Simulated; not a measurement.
# LiPd (Pm-3m): heat capacity C_V against temperature, fitted and tested on a withheld row

System: LiPd (Pm-3m), 1 Li and 1 Pd in the cell. Cell as run: a = 2.938, b = 2.938, c = 2.938 Å, angles 90.0, 90.0, 90.0°, 2 atoms. From the study “LiPd (Pm-3m): phonons and vibrational spectra”.

Method: DFT PBEsol, scalar-relativistic, plane waves, PAW; PAW set soft_1. Settings shared by all rows: cutoff 420 eV, 16×16×16 k-mesh, 4×4×4 q-mesh, Methfessel-Paxton occupations, smearing width 0.2 eV, PAW set soft 1. The program's warnings: eigensolver not converged. The phonon runs are without spin polarisation, although the cell has an odd electron count. A phonon run warned that its eigensolver left some bands unconverged in a pass. These are harmonic frequencies at zero temperature: anharmonic shifts, linewidths and thermal expansion are left out.

Harmonic thermodynamic functions per atom, from the density of states. Interpolated from a 4×4×4 q mesh.

Results; the value marked ? is withheld:

```
temperature (K)  heat capacity C_V (J/mol-atom/K)
              0                              0.00
             50                              6.78
            100                             11.81
            200                             18.33
            300                                 ?
            400                             22.79
            500                             23.52
            600                             23.93
            700                             24.19
            800                             24.36
            900                             24.48
           1000                             24.57
```

Q: Choose a law, fit it, and give the withheld heat capacity C_V (temperature = 300 K).

**Law.** At high temperature the harmonic heat capacity approaches 3R as C_V = 3R (1 − Θ²/20T² + b/T⁴), a parabola in 1/T², with Θ the second-moment Debye temperature. Only rows above 0.85 × 3R are used. In symbols, C_V = c0 + c1 w + c2 w², w = 10⁴/T², with heat capacity C_V in J/mol-atom/K.

**Fit.** Least squares on 7 rows gives c0 = 24.9378, c1 = -37.6673 and c2 = 53.0891.

```
temperature (K)         w  computed     fit  computed − fit
            400    0.0625     22.79  22.791          -0.001
            500      0.04     23.52  23.516           0.004
            600  0.027778     23.93  23.932          -0.002
            700  0.020408     24.19  24.191          -0.001
            800  0.015625     24.36  24.362          -0.002
            900  0.012346     24.48  24.481          -0.001
           1000      0.01     24.57  24.566           0.004
```

The intercept, 24.94, stands against 3R = 24.94 J/(mol K). From the linear term, Θ = √(−20 × 10⁴ c1 / c0) = 550 K.

**Prediction.** At temperature = 300 K, w = 0.11111, so the law predicts 21.408 J/mol-atom/K. The computed value is 21.39 J/mol-atom/K, 0.018 below the prediction (0.1 % of it). The row lies beyond the fitted rows, so this is an extrapolation. The miss is 7.3 times the rms residual of the fit, 0.002.

Cost of the run (DFPT phonons, PBEsol, LiPd, 2 atoms, k-mesh 16×16×16, cutoff 420 eV, q-mesh 4×4×4): 4 min of wall time on 4 threads of Arm Neoverse V2, shared host.

[Logs are printed without paths, hosts, clocks, repeated set-up lines and the standing remarks that a program may print on its own settings, such as how far it seeks lower states.]

[Hosts, paths, dates, database ids (printed as entryN), source tags and the programs' standing remarks are cut or masked in the printed files.]
